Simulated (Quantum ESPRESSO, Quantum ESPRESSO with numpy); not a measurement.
# CaC2: band edges, effective masses and transport, part 2 of 2

Wanted: the gap, valleys, effective masses and constant-relaxation-time transport of CaC2.

Quantum ESPRESSO 7.5; DFT PBEsol, scalar-relativistic, plane waves, PseudoDojo stringent norm-conserving pseudopotentials.

So far. Step 6 (Bands along a path): The path shows an indirect gap of 2.16 eV (valence top between Γ and Y0, conduction bottom at Γ). The least direct gap is 2.45 eV. Step 9 (Curvature at the band edges): The refined gap is 2.130 eV, 12 meV under the value on the ground-state mesh, which misses an extremum.

## (10) Boltzmann transport at constant relaxation time

The bands are interpolated by star functions and summed on a fine mesh. With rigid bands and one relaxation time τ, the Seebeck coefficient is free of τ and the conductivities scale with it.

This step: DFT PBEsol, scalar-relativistic, plane waves, PseudoDojo stringent norm-conserving pseudopotentials (Quantum ESPRESSO with numpy post-processing).

This step gave:

- hole density-of-states mass at 300 K: 2.21 m_e, all valleys
- electron density-of-states mass at 300 K: 0.671 m_e, all valleys; rough where light
- gap used: 2.130 eV

Rigid bands, constant relaxation time; rows that the mesh does not resolve are left out. Transport, by row, the first 40 of 48 rows:

```tsv
T (K)	doping (cm^-3, + holes)	mu - E_VBM (eV)	S x (uV/K)	S y (uV/K)	S z (uV/K)	sigma/tau x (1/(Ω m s))	sigma/tau y (1/(Ω m s))	sigma/tau z (1/(Ω m s))	kappa_e/tau x (W/(m K s))	kappa_e/tau y (W/(m K s))	kappa_e/tau z (W/(m K s))	S² sigma/tau x (W/(m K² s))	S² sigma/tau y (W/(m K² s))	S² sigma/tau z (W/(m K² s))	R_H, B along z (cm³/C)	Lorenz number (1e-8 V²/K²)	conductivity mass (m_e)	minority/majority carriers	mean S with tau ~ 1/DOS (uV/K)
300	-1.00e21	2.517	-54.4	-45.4	-48	1.90e19	3.39e19	6.26e19	1.39e14	2.50e14	4.65e14	5.62e10	6.99e10	1.44e11	-0.00353	2.47	0.732	4.30e-44	-8.9
300	-3.00e20	2.349	-54.9	-49.8	-54.3	5.22e18	1.15e19	1.96e19	4.02e13	8.47e13	1.46e14	1.57e10	2.85e10	5.79e10	-0.0191	2.48	0.698	9.40e-41	-19
300	-1.00e20	2.237	-90.9	-89.9	-95.2	1.87e18	4.25e18	6.78e18	1.25e13	2.78e13	4.50e13	1.55e10	3.44e10	6.15e10	-0.0611	2.2	0.655	2.10e-38	-59.4
300	-3.00e19	2.169	-162.8	-163.8	-169.8	5.96e17	1.35e18	2.05e18	3.59e12	8.01e12	1.26e13	1.58e10	3.61e10	5.92e10	-0.207	2.02	0.635	1.00e-36	-123.8
300	-1.00e19	2.128	-245.6	-247.4	-253.8	2.04e17	4.58e17	6.85e17	1.17e12	2.60e12	4.03e12	1.23e10	2.80e10	4.41e10	-0.622	1.93	0.628	1.40e-35	-202.1
300	-3.00e18	2.093	-344.8	-346.9	-353.6	6.19e16	1.38e17	2.06e17	3.46e11	7.69e11	1.19e12	7.36e9	1.67e10	2.57e10	-2.08	1.89	0.625	1.90e-34	-299.2
300	-1.00e18	2.063	-438.1	-440.4	-447.1	2.07e16	4.63e16	6.85e16	1.15e11	2.55e11	3.94e11	3.97e9	8.97e9	1.37e10	-6.23	1.88	0.624	1.80e-33	-391.8
300	-1.00e17	2.003	-635.9	-638.2	-644.9	2.07e15	4.63e15	6.85e15	1.15e10	2.55e10	3.93e10	8.39e8	1.89e9	2.85e9	-62.3	1.87	0.624	1.80e-31	-589.3
300	1.00e17	0.1735	797.8	802.7	790.2	1.47e15	5.00e15	9.49e14	8.18e9	2.88e10	4.80e9	9.37e8	3.22e9	5.93e8	61.4	1.87	1.14	1.80e-31	749.4
300	1.00e18	0.1139	599.5	604.3	591.8	1.47e16	5.00e16	9.49e15	8.18e10	2.88e11	4.80e10	5.29e9	1.83e10	3.32e9	6.14	1.88	1.14	1.80e-33	551.1
300	3.00e18	0.0853	505	509.8	497.3	4.41e16	1.50e17	2.85e16	2.46e11	8.64e11	1.44e11	1.13e10	3.90e10	7.04e9	2.05	1.88	1.14	2.00e-34	456.8
300	1.00e19	0.0534	401.9	406.8	394.2	1.47e17	5.00e17	9.47e16	8.21e11	2.89e12	4.81e11	2.37e10	8.28e10	1.47e10	0.614	1.88	1.14	1.80e-35	354.1
300	3.00e19	0.023	309.1	313.9	301.3	4.40e17	1.50e18	2.82e17	2.48e12	8.75e12	1.45e12	4.20e10	1.48e11	2.56e10	0.205	1.9	1.14	1.80e-36	262.3
300	1.00e20	-0.0151	211.7	216.5	203.5	1.46e18	5.01e18	9.23e17	8.47e12	3.00e13	4.88e12	6.52e10	2.35e11	3.82e10	0.0613	1.96	1.14	1.20e-37	167.7
300	3.00e20	-0.0621	133.3	137.8	123.1	4.27e18	1.50e19	2.62e18	2.65e13	9.49e13	1.47e13	7.59e10	2.85e11	3.98e10	0.0204	2.07	1.16	6.70e-39	93.7
300	1.00e21	-0.1471	71.7	75.3	53.4	1.33e19	4.87e19	7.18e18	9.08e13	3.35e14	4.35e13	6.83e10	2.76e11	2.05e10	0.00605	2.27	1.22	7.60e-41	34.8
600	-1.00e21	2.501	-97.5	-83.9	-89.5	1.88e19	3.33e19	6.20e19	2.71e14	4.85e14	9.12e14	1.79e11	2.35e11	4.97e11	-0.00307	2.44	0.74	2.50e-22	-19.2
600	-3.00e20	2.33	-124.8	-109.7	-117.8	5.34e18	1.12e19	1.94e19	9.05e13	1.72e14	3.06e14	8.31e10	1.35e11	2.70e11	-0.0174	2.63	0.704	2.30e-20	-44.2
600	-1.00e20	2.213	-172.7	-164.3	-173.2	1.83e18	4.05e18	6.66e18	2.78e13	5.48e13	9.44e13	5.47e10	1.09e11	2.00e11	-0.0584	2.35	0.674	6.60e-19	-109.7
600	-3.00e19	2.125	-257.6	-252	-261.2	5.66e17	1.26e18	2.02e18	7.87e12	1.58e13	2.68e13	3.75e10	8.01e10	1.38e11	-0.2	2.19	0.66	1.20e-17	-197.3
600	-1.00e19	2.061	-346.5	-341.8	-351.1	1.91e17	4.26e17	6.74e17	2.57e12	5.18e12	8.74e12	2.29e10	4.97e10	8.31e10	-0.604	2.13	0.655	1.30e-16	-286.2
600	-3.00e18	1.996	-448.1	-443.8	-453.2	5.74e16	1.28e17	2.02e17	7.66e11	1.55e12	2.60e12	1.15e10	2.53e10	4.16e10	-2.02	2.11	0.654	1.50e-15	-387.8
600	-1.00e18	1.938	-542.2	-537.9	-547.4	1.92e16	4.28e16	6.75e16	2.55e11	5.14e11	8.66e11	5.63e9	1.24e10	2.02e10	-6.06	2.11	0.653	1.40e-14	-481.9
600	-1.00e17	1.819	-740.3	-736.1	-745.6	1.92e15	4.28e15	6.75e15	2.55e10	5.14e10	8.65e10	1.05e9	2.32e9	3.75e9	-60.6	2.1	0.653	1.40e-12	-680
600	1.00e17	0.4059	894.3	900.6	873	1.37e15	4.86e15	7.88e14	1.53e10	5.61e10	7.24e9	1.09e9	3.95e9	6.01e8	61.1	1.87	1.2	1.40e-12	836.1
600	1.00e18	0.2868	695.9	702.2	674.6	1.37e16	4.86e16	7.88e15	1.53e11	5.61e11	7.24e10	6.62e9	2.40e10	3.59e9	6.11	1.87	1.2	1.40e-14	637.7
600	3.00e18	0.2298	601.3	607.6	580	4.10e16	1.46e17	2.36e16	4.58e11	1.68e12	2.17e11	1.48e10	5.39e10	7.95e9	2.04	1.87	1.2	1.50e-15	543.1
600	1.00e19	0.1671	497.8	504.1	476.5	1.36e17	4.86e17	7.86e16	1.53e12	5.61e12	7.24e11	3.38e10	1.24e11	1.79e10	0.611	1.87	1.21	1.30e-16	439.7
600	3.00e19	0.109	403.9	410.2	382.4	4.09e17	1.46e18	2.35e17	4.59e12	1.69e13	2.17e12	6.67e10	2.45e11	3.43e10	0.204	1.87	1.21	1.50e-17	345.9
600	1.00e20	0.0424	302.7	308.9	280.6	1.35e18	4.85e18	7.69e17	1.54e13	5.65e13	7.26e12	1.24e11	4.63e11	6.05e10	0.0611	1.89	1.21	1.20e-18	245.1
600	3.00e20	-0.0266	215.1	221	191.3	3.98e18	1.44e19	2.19e18	4.64e13	1.72e14	2.18e13	1.84e11	7.04e11	8.02e10	0.0203	1.94	1.23	1.10e-19	158
600	1.00e21	-0.126	132.5	137.4	105.5	1.25e19	4.64e19	6.09e18	1.54e14	5.73e14	7.32e13	2.19e11	8.75e11	6.78e10	0.00606	2.05	1.3	4.60e-21	75.7
900	-1.00e21	2.477	-130.7	-115.8	-123.2	1.86e19	3.26e19	6.12e19	3.79e14	6.72e14	1.28e15	3.18e11	4.36e11	9.30e11	-0.00256	2.3	0.752	7.10e-15	-40.7
900	-3.00e20	2.296	-184.9	-164.7	-175.1	5.45e18	1.08e19	1.91e19	1.33e14	2.44e14	4.45e14	1.86e11	2.93e11	5.87e11	-0.0148	2.58	0.717	2.40e-13	-78.8
900	-1.00e20	2.169	-248.5	-230.7	-242.4	1.83e18	3.82e18	6.51e18	4.53e13	8.31e13	1.49e14	1.13e11	2.03e11	3.82e11	-0.0514	2.54	0.695	3.80e-12	-152.1
900	-3.00e19	2.058	-338.7	-322.7	-334.8	5.54e17	1.18e18	1.97e18	1.35e13	2.48e13	4.42e13	6.36e10	1.23e11	2.21e11	-0.179	2.48	0.685	5.30e-11	-246.7
900	-1.00e19	1.967	-429.3	-413.9	-426.1	1.86e17	3.96e17	6.58e17	4.48e12	8.24e12	1.47e13	3.42e10	6.77e10	1.19e11	-0.544	2.45	0.682	5.10e-10	-338.5
900	-3.00e18	1.872	-531.5	-516.4	-528.7	5.57e16	1.19e17	1.98e17	1.34e12	2.47e12	4.39e12	1.57e10	3.17e10	5.52e10	-1.82	2.45	0.681	5.80e-9	-441.2
900	-1.00e18	1.786	-625.8	-610.7	-623	1.86e16	3.97e16	6.59e16	4.47e11	8.22e11	1.46e12	7.28e9	1.48e10	2.56e10	-5.47	2.44	0.681	5.20e-8	-535.5
900	-1.00e17	1.607	-824	-808.9	-821.3	1.86e15	3.97e15	6.59e15	4.47e10	8.24e10	1.46e11	1.26e9	2.60e9	4.44e9	-54.7	2.44	0.681	5.30e-6	-733.8
```

Mean of the diagonal. The Seebeck coefficient by p-type doping:

```tsv
p-type doping (cm^-3)	300 K (μV/K)	600 K (μV/K)	900 K (μV/K)
1.0e17	797	889	950
1.0e18	598	691	752
3.0e18	504	596	657
1.0e19	401	493	554
3.0e19	308	399	459
1.0e20	211	297	357
3.0e20	131	209	267
1.0e21	66.8	125	177
```

The density of states has structure finer than the step of the table below, so its rows give means over 0.2 eV, whole bins alone (the curve runs from -1.5 to 3.62 eV). Peaks (eV: height): -1.06: 3.24, -0.74: 5.81.

The density of states by energy, zero at the valence-band maximum; means over each step:

```tsv
energy (eV)	density of states (states/eV/cell)
-1.4	3.16
-1.2	2.47
-1.0	2.82
-0.8	3.80
-0.6	3.76
-0.4	1.92
-0.2	0.706
0.0	0.119
0.2	0
0.4	0
0.6	0
0.8	0
1.0	0
1.2	0
1.4	0
1.6	0
1.8	0
2.0	0
2.2	0.0454
2.4	0.158
2.6	0.463
2.8	0.568
3.0	0.595
3.2	0.626
3.4	0.686
```

Settings: bands on 12×12×12 points, 1647 star functions (5 a point), sums on 63×72×77; no shift of the gap.

The thermal density-of-states mass of electrons, 0.67 mₑ, agrees with 0.67 mₑ from the curvature and the valley count.

## (11) Outcome

```
gap                                                      : 2.130 eV, indirect
valence-band maximum                                     : Γ–Y0 at 0.57
conduction-band minimum                                  : Γ
electron masses (mₑ)                                     : 0.385, 0.571, 1.35
hole masses (mₑ)                                         : 0.519, 1.8, 2.63
hole valleys                                             : 2
Seebeck coefficient at 300 K, n-type 1e19 cm⁻³ (x, y, z) : -246, -247, -254 µV/K
Seebeck coefficient at 300 K, p-type 1e19 cm⁻³ (x, y, z) : 402, 407, 394 µV/K
```

What this shows: CaC2 has an indirect gap of 2.13 eV at this level, from Γ–Y0 at 0.57 to Γ, with conductivity masses of 0.59 mₑ (from the curvature) for electrons and 1.1 mₑ for holes. The conduction valley is strongly anisotropic: its heaviest mass is 3.5 times its lightest. At 1e20 cm⁻³ and 300 K the power factor over τ is larger for holes, by a factor of 3.0; equal relaxation times are assumed, which favours heavy bands. Between 1e17 and 1e18 cm⁻³ the Seebeck coefficient of holes falls by 198 µV/K, the (k/e) ln 10 = 198 µV/K a decade of a non-degenerate gas. Semilocal functionals usually give gaps that are too small, and light masses that are too light along with them. Principal masses come from a fit over all directions and scatter against single directions by up to about 15 % where the bands are not parabolic.

Measured cost of this study's runs, whether or not they are used above (Quantum ESPRESSO's pw.x, PBEsol, CaC2, 3 atoms, cutoff 82 Ry), all on 4 MPI ranks of Arm Neoverse V1, shared host:

| run | k-mesh | dense mesh | runs | wall time |
| --- | --- | --- | --- | --- |
| SCF | 6×6×6 | – | 1 | 15 s |
| cell relaxation | 8×8×8 | – | 1 | 4.6 min |
| SCF | 8×8×8 | – | 1 | 32 s |
| states at fixed density | 12×12×12 | 12×12×12 | 1 | 79 s |
| bands at fixed density | – | – | 4 | 5.6 to 52 s each |

Each time is that of one step. Some steps read the files of earlier runs, which need not all be listed here.

[Launcher and loader lines and one remark on files are left out of these logs.]

[Logs are printed without paths, hosts, clocks, repeated set-up lines and the standing remarks that a program may print on its own settings, such as how far it seeks lower states.]

[Hosts, paths, dates, database ids (printed as entryN), source tags and the programs' standing remarks are cut or masked in the printed files.]
